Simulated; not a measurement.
# Magnetic state of CePRuO from several starts, part 4 of 4

Aim: find out whether CePRuO carries moments, and which collinear order costs least.

Plane-wave spin-polarised DFT; first run at PBE with U = 6 eV on Ce f; each input names its own settings.

So far, largest site moment (μB): step 2 (order 1, typed as ferro ++) 0.920; step 7 (run 6 (antiferro q=(1/2,1/2,0) +−+−)) 0.919; step 8 (run 7 (ferro ++)) 0.920; step 9 (run 8 (antiferro q=(0,0,1/2) +−−+)) 0.920; step 10 (order 9, typed as antiferro q=(0,1/2,0) +−+−) 0.919.

In doubt: a part-filled 4f shell, where there is one, can sit in one of many states (steps 11, 12), so energies may not be the lowest and differences between runs may mislead; couplings from runs with rigid moments are approximate, which bears on exchange couplings and what follows from them; derivatives with an open 4f shell can jump between states (in some of the runs), which bears on exchange couplings and what follows from them.

## Step 11: Order 10, typed as antiferro +−

Level of this step: PBE with U = 6 eV on Ce f; plane-wave spin-polarised DFT, collinear, default PAW files, self-consistent single point.

An open shell under U can end in several orbital states, so this order is run again from the occupation matrices of the lowest run so far.

The input, input.yaml:

```yaml
crystal:
  lattice:
    - [4.020868, 0.0, 0.0]
    - [0.0, 4.020868, 0.0]
    - [0.0, 0.0, 8.019212]
  atoms:
    - { symbol: Ce, position: [0.0, 0.5, 0.849063], spin: 1.0 }
    - { symbol: Ce, position: [0.5, 0.0, 0.150937], spin: -1.0 }
    - { symbol: P, position: [0.5, 0.0, 0.64705] }
    - { symbol: P, position: [0.0, 0.5, 0.35295] }
    - { symbol: Ru, position: [0.0, 0.0, 0.5] }
    - { symbol: Ru, position: [0.5, 0.5, 0.5] }
    - { symbol: O, position: [0.5, 0.5, 0.0] }
    - { symbol: O, position: [0.0, 0.0, 0.0] }
magnetization:
  spin_polarized: true
kpoints:
  mp_grid: { grid: [8, 8, 4] }
hamiltonian:
  xc: pbe
  hubbard:
    occupation_matrices:
      a0_more:
        matrix:
          - [0.0089, 0.0, 0.0, -0.0003, 0.0, 0.0, 0.0]
          - [0.0, 0.0084, -0.0001, 0.0, 0.0, -0.0003, 0.0001]
          - [0.0, -0.0001, 0.6349, 0.0, 0.0, -0.0002, -0.4697]
          - [-0.0003, 0.0, 0.0, 0.0208, 0.0, 0.0, 0.0]
          - [0.0, 0.0, 0.0, 0.0, 0.0086, 0.0, 0.0]
          - [0.0, -0.0003, -0.0002, 0.0, 0.0, 0.0111, 0.0001]
          - [0.0, 0.0001, -0.4697, 0.0, 0.0, 0.0001, 0.3649]
      a0_less:
        matrix:
          - [0.0084, 0.0, 0.0, 0.0001, 0.0, 0.0, 0.0]
          - [0.0, 0.0076, 0.0, 0.0, 0.0, -0.0007, 0.0]
          - [0.0, 0.0, 0.0072, 0.0, 0.0, 0.0, 0.0011]
          - [0.0001, 0.0, 0.0, 0.019, 0.0, 0.0, 0.0]
          - [0.0, 0.0, 0.0, 0.0, 0.0082, 0.0, 0.0]
          - [0.0, -0.0007, 0.0, 0.0, 0.0, 0.0103, 0.0]
          - [0.0, 0.0, 0.0011, 0.0, 0.0, 0.0, 0.01]
      a1_more:
        matrix:
          - [0.0089, 0.0, 0.0, -0.0003, 0.0, 0.0, 0.0]
          - [0.0, 0.0084, -0.0001, 0.0, 0.0, -0.0003, 0.0001]
          - [0.0, -0.0001, 0.6349, 0.0, 0.0, -0.0002, -0.4697]
          - [-0.0003, 0.0, 0.0, 0.0208, 0.0, 0.0, 0.0]
          - [0.0, 0.0, 0.0, 0.0, 0.0086, 0.0, 0.0]
          - [0.0, -0.0003, -0.0002, 0.0, 0.0, 0.0111, 0.0001]
          - [0.0, 0.0001, -0.4697, 0.0, 0.0, 0.0001, 0.3649]
      a1_less:
        matrix:
          - [0.0084, 0.0, 0.0, 0.0001, 0.0, 0.0, 0.0]
          - [0.0, 0.0076, 0.0, 0.0, 0.0, -0.0007, 0.0]
          - [0.0, 0.0, 0.0072, 0.0, 0.0, 0.0, 0.0011]
          - [0.0001, 0.0, 0.0, 0.019, 0.0, 0.0, 0.0]
          - [0.0, 0.0, 0.0, 0.0, 0.0082, 0.0, 0.0]
          - [0.0, -0.0007, 0.0, 0.0, 0.0, 0.0103, 0.0]
          - [0.0, 0.0, 0.0011, 0.0, 0.0, 0.0, 0.01]
    sites:
      - { site: 0, l: f, u_eff: 6.0, starting_ns: [{ spin: up, occupation_matrix: a0_more }, { spin: down, occupation_matrix: a0_less }] }
      - { site: 1, l: f, u_eff: 6.0, starting_ns: [{ spin: up, occupation_matrix: a1_less }, { spin: down, occupation_matrix: a1_more }] }
scf:
  occupations: { method: fermi_dirac, width: 0.05 }
  lower_state_search: "off"
checkpoint:
  write: ground.run
  compress: false
  write_wavefunctions: false
  write_every: 100000
```

Run with:

```sh
dft run input.yaml --threads 4 --pin off --max-ram 8192MiB --backend cpu --events-out ev --progress --plain --runs-dir out
```

Numbers of over 12 decimals in the logs are rounded to 6 here.

Output:

```text
[...]
Crystal: 8 atoms, lattice volume = 129.650 Å³
Basis set: ecut = 420 eV, 2539 PW (Γ)
Bands: 48, of which v1, the nominal top of the filled ones, is band 39 counted from 1 (38 counted from 0)
Symmetry: 2 space group operations
k-points: 102 of 256 (time reversal used)
[...]
Starting moments: Σ|m| = 2 μB on 2 of 8 sites
[...]
k-point 1 ↑: bands = [... 35 lower, 14.2659, 14.3848, 14.7009, 14.7654, 15.8401, 15.9689, 17.0061, 17.9369, ... 15 higher]
  k-point 2 ↑: bands = [... 35 lower, 14.2612, 14.4522, 14.7059, 14.7974, 15.7300, 15.9689, 16.6260, 17.8646, ... 15 higher]
  k-point 101 ↓: bands = [... 35 lower, 12.5809, 12.5883, 13.5741, 13.6146, 13.7143, 13.7166, 16.1998, 16.2036, ... 15 higher]
Occupation matrices written to <dir>
[key lines of the parts left out:]
SCF converged after 20 iterations (18 of them on 48 bands)
Magnetization: -0.0000 μB (39.0000 up, 39.0000 down)
Free energy (F): -27563.924308 eV
Fermi energy:    14.386138 eV
```

Run time: 2.3 min. Hardware: 4 threads of Arm Neoverse V1, shared host; peak memory 1.6 GiB; 9.2 min of CPU time.

The run ends antiferromagnetic, with moments up to 0.919 μB.

It ends on the same state as the earlier run of this order.

## Step 12: Start 11: antiferro q=(0,0,1/2) +−+−

An open shell under U can end in several orbital states, so this order is run again from the occupation matrices of the lowest run so far.

input.yaml: that of step 11 with these lines changed.

```diff
@@ -4,12 +4,20 @@
     - [0.0, 4.020868, 0.0]
-    - [0.0, 0.0, 8.019212]
+    - [0.0, 0.0, 16.038424]
   atoms:
-    - { symbol: Ce, position: [0.0, 0.5, 0.849063], spin: 1.0 }
-    - { symbol: Ce, position: [0.5, 0.0, 0.150937], spin: -1.0 }
-    - { symbol: P, position: [0.5, 0.0, 0.64705] }
-    - { symbol: P, position: [0.0, 0.5, 0.35295] }
-    - { symbol: Ru, position: [0.0, 0.0, 0.5] }
-    - { symbol: Ru, position: [0.5, 0.5, 0.5] }
+    - { symbol: Ce, position: [0.0, 0.5, 0.4245315], spin: 1.0 }
+    - { symbol: Ce, position: [0.0, 0.5, 0.9245315], spin: -1.0 }
+    - { symbol: Ce, position: [0.5, 0.0, 0.0754685], spin: 1.0 }
+    - { symbol: Ce, position: [0.5, 0.0, 0.5754685], spin: -1.0 }
+    - { symbol: P, position: [0.5, 0.0, 0.323525] }
+    - { symbol: P, position: [0.5, 0.0, 0.823525] }
+    - { symbol: P, position: [0.0, 0.5, 0.176475] }
+    - { symbol: P, position: [0.0, 0.5, 0.676475] }
+    - { symbol: Ru, position: [0.0, 0.0, 0.25] }
+    - { symbol: Ru, position: [0.0, 0.0, 0.75] }
+    - { symbol: Ru, position: [0.5, 0.5, 0.25] }
+    - { symbol: Ru, position: [0.5, 0.5, 0.75] }
     - { symbol: O, position: [0.5, 0.5, 0.0] }
+    - { symbol: O, position: [0.5, 0.5, 0.5] }
     - { symbol: O, position: [0.0, 0.0, 0.0] }
+    - { symbol: O, position: [0.0, 0.0, 0.5] }
 magnetization:
@@ -17,3 +25,3 @@
 kpoints:
-  mp_grid: { grid: [8, 8, 4] }
+  mp_grid: { grid: [8, 8, 2] }
 hamiltonian:
@@ -60,3 +68,5 @@
       - { site: 0, l: f, u_eff: 6.0, starting_ns: [{ spin: up, occupation_matrix: a0_more }, { spin: down, occupation_matrix: a0_less }] }
-      - { site: 1, l: f, u_eff: 6.0, starting_ns: [{ spin: up, occupation_matrix: a1_less }, { spin: down, occupation_matrix: a1_more }] }
+      - { site: 1, l: f, u_eff: 6.0, starting_ns: [{ spin: up, occupation_matrix: a0_less }, { spin: down, occupation_matrix: a0_more }] }
+      - { site: 2, l: f, u_eff: 6.0, starting_ns: [{ spin: up, occupation_matrix: a1_more }, { spin: down, occupation_matrix: a1_less }] }
+      - { site: 3, l: f, u_eff: 6.0, starting_ns: [{ spin: up, occupation_matrix: a1_less }, { spin: down, occupation_matrix: a1_more }] }
 scf:
```

Output:

```text
[...]
Crystal: 16 atoms, lattice volume = 259.299 Å³
Basis set: ecut = 420 eV, 5109 PW (Γ)
Bands: 96, of which v1, the nominal top of the filled ones, is band 78 counted from 1 (77 counted from 0)
Symmetry: 4 space group operations
k-points: 68 of 128
[...]
Starting moments: Σ|m| = 4 μB on 4 of 16 sites
[...]
k-point 1 ↑: bands = [... 74 lower, 14.6963, 14.7061, 14.7271, 14.8034, 15.8154, 15.8653, 15.9668, 15.9727, ... 32 higher]
  k-point 2 ↑: bands = [... 74 lower, 14.3390, 14.4262, 14.4340, 14.4490, 16.0339, 16.0687, 16.1126, 16.2875, ... 32 higher]
  k-point 67 ↓: bands = [... 74 lower, 13.5729, 13.5729, 13.5907, 13.5907, 13.7114, 13.7114, 13.7182, 13.7182, ... 32 higher]
Occupation matrices written to <dir>
[key lines of the parts left out:]
SCF converged after 19 iterations (17 of them on 96 bands)
Magnetization: 0.0000 μB (78.0000 up, 78.0000 down)
Free energy (F): -55127.848587 eV
Fermi energy:    14.386745 eV
```

Wall time 2 min (4 threads); peak memory 3.3 GiB; 7.8 min of CPU time.

The run ends antiferromagnetic, with moments up to 0.920 μB, 0.0517 meV an atom above the first run in free energy.

It ends on the same state as the earlier run of this order.

## Step 13: The states side by side

Lowest of the starts tried; no proof of the ground state. Ranking, by row:

| typed order | final state | order kept | energy over the lowest (meV an atom) | energy (meV a magnetic atom) | largest moment (μB) | net moment (μB a cell) | atoms |
| --- | --- | --- | --- | --- | --- | --- | --- |
| antiferro q=(1/2,1/2,0) +-+- | antiferromagnetic | yes | 0 | 0 | 0.919 | 0 | 16 |
| ferro ++ | ferromagnetic | yes | 0.041 | 0.165 | 0.92 | 1.964 | 8 |
| antiferro q=(0,0,1/2) +--+ | antiferromagnetic | yes | 0.042 | 0.166 | 0.92 | 0 | 16 |
| antiferro q=(0,1/2,0) +-+- | antiferromagnetic | yes | 0.048 | 0.192 | 0.919 | 0 | 16 |
| antiferro +- | antiferromagnetic | yes | 0.091 | 0.365 | 0.919 | 0 | 8 |
| antiferro q=(0,0,1/2) +-+- | antiferromagnetic | yes | 0.093 | 0.372 | 0.92 | 0 | 16 |

## Step 14: Do the couplings give these energies?

Couplings from a run on the lowest state (rigid moments), the nearest shells, then any above a tenth of the largest J:

| pair | distance (Å) | mean J (meV) | range within the shell (meV) |
| --- | --- | --- | --- |
| Ce–Ce | 3.73 | 0.0284 | 0 |
| Ce–Ce | 4.02 | -0.0207 | 0.045 |
| Ce–Ce | 5.69 | 0.00941 | 0 |
| Ce–Ce | 6.28 | -0.00647 | 0 |
| Ce–Ce | 6.80 | 0.00114 | 0 |
| Ce–Ce | 8.02 | 0.00298 | 0 |
| Ce–Ce | 8.04 | -0.00373 | 0.015 |
| Ce–Ce | 8.47 | -7.5e-4 | 0 |
| Ce–Ce | 8.99 | -0.00367 | 0 |

With E = −Σ J e·e over ordered pairs, summed pair by pair out to 11.37 Å, the orders cost (meV a magnetic atom):

| typed order | self-consistent | from the couplings |
| --- | --- | --- |
| antiferro q=(1/2,1/2,0) +-+- | 0.0 | 0.0 |
| ferro ++ | 0.2 | 0.1 |
| antiferro q=(0,0,1/2) +--+ | 0.2 | 0.1 |
| antiferro q=(0,1/2,0) +-+- | 0.2 | 0.1 |
| antiferro +- | 0.4 | 0.3 |
| antiferro q=(0,0,1/2) +-+- | 0.4 | 0.4 |

## Step 15: Summary of results

```json
{
  "lowest state found": "antiferromagnetic (typed antiferro q=(1/2,1/2,0) +−+−)",
  "largest site moment in that state": "0.919 μB",
  "net moment a cell in that state": "0 μB",
  "next state": "ferromagnetic, 0.165 meV a magnetic atom higher"
}
```

Of the runs that finished, the antiferromagnetic state from the start «antiferro q=(1/2,1/2,0) +−+−» lies lowest, with moments up to 0.919 μB, 0.17 meV a magnetic atom below the next, a ferromagnetic state. The two lowest states lie so close that the mesh, the functional or spin–orbit coupling could swap them. The moments on Ce change by no more than 1 % between the orders, so they keep their size. The couplings rank the orders otherwise than the self-consistent runs; why was not tested. These are free energies at a smearing of 0.05 eV; extrapolated to zero width the step to the next state is 0.238 meV a magnetic atom.

**Limits.** Only free energies at a smearing of 0.05 eV are compared; with states at the Fermi level the differences shift at zero width. Only 6 distinct end states were reached, which is no proof of the ground state: further patterns and wavevectors are not in the ranking. Computed site moments are spin alone, and a bulk measurement is set against the net moment of the parallel state; measured ones hold the orbital part as well. The cell is a computed entry of a database, at its computed volume; whether it is the phase that this substance takes at low temperature was not checked, so the results belong to this structure alone. The program's own search for lower states was off in the run that this rests on. Compounds of Ce, Sm and Yb can be of mixed valence; a U then imposes a local moment that the real crystal need not have. Open f shells have many stationary orbital fillings and no spin–orbit coupling acts here, so the state need not be the lowest and spin-only moments miss the orbital part.

Comparison with the measured values:

```
                                     quantity  measured  PBE with U = 6 eV on Ce f
moment (net of the parallel state, a Ce) (μB)       0.3            0.98 (+227.3 %)
```

Measured values from arxiv:0709.4144 (2007).

Verdict: The moment is off by +227.3 %. No cell relaxation is part of this session.

[Logs and program files are shortened in this print: banners, set-up blocks, solver, clock and traceback lines can be left out without a mark of their own.]

[Logs are printed without paths, hosts, clocks, repeated set-up lines and the standing remarks that a program may print on its own settings, such as how far it seeks lower states.]

[Hosts, paths, dates, database ids (printed as entryN), source tags and the programs' standing remarks are cut or masked in the printed files.]

[Where a cell is said to come from a database of computed structures, the database is the Materials Project.]
